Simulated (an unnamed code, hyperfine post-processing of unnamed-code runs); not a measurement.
# Li2VPO4F: working out a paramagnetic 31P shift

A spin-polarised calculation (DFT, PBEsol+U, plane-wave PAW, default files (PAW set soft_2), collinear spin, scalar-relativistic; the unnamed code) with all V moments parallel (S = 1.5 each) puts a spin density ρ↑ − ρ↓ of 0.3034 e/Å³, counted along the moments, at one P nucleus (4 V through links of 135 to 143° (4)). Take g = 2, spin-only moments and Θ = 0 K (a pure Curie law); γ/2π of 31P is 17.2515 MHz/T.

**Task.** Find the contact field, the hyperfine constant and the contact shift at 320 K and 360 K, supposing that the crystal is a paramagnet with these local moments at both.

1. A spin density ρ_s carries a moment density μB ρ_s, and the contact field is B_c = (2μ₀/3) μB ρ_s. For 1 e/Å³ that is 7.769 T, so B_c = 2.357 T.

2. With H = A S·I summed over the ions, A = γB_c/(2πS) = 17.2515 × 2.357 / 1.5 = 27.1 MHz.

3. In a field B0 the paramagnet reaches only a fraction of saturation, M/M_sat = g μB (S + 1) B0 / [3 k_B (T − Θ)]. At 320 K this is 3.4985e-03 per tesla, or 3.29 % at 9.4 T.

4. The shift is that fraction of B_c over B0, so B0 drops out: δ = 2.357 × 3.4985e-03 × 10⁶ = 8250 ppm at 320 K.

5. At 360 K it scales by (320 − Θ)/(360 − Θ) = 0.889, to 7330 ppm.

6. The sign says that the spin at the nucleus is parallel to the V moments, as where half-filled orbitals delocalise onto the site. Over this level and the 2 others of the session's ladder with the same moment and an open gap (any hybrids aside), the field runs from 2.36 to 3.00 T. Orbital and pseudocontact parts are not included.

Run time: 38 s on 4 threads of Arm Neoverse V2, shared host (unnamed code, SCF and fields at the nuclei, PBEsol+U, spin-polarised, Li2VPO4F, 18 atoms, k-mesh 4×4×3, cutoff 420 eV).

[Hosts, paths, dates, database ids (printed as entryN), source tags and the programs' standing remarks are cut or masked in the printed files.]
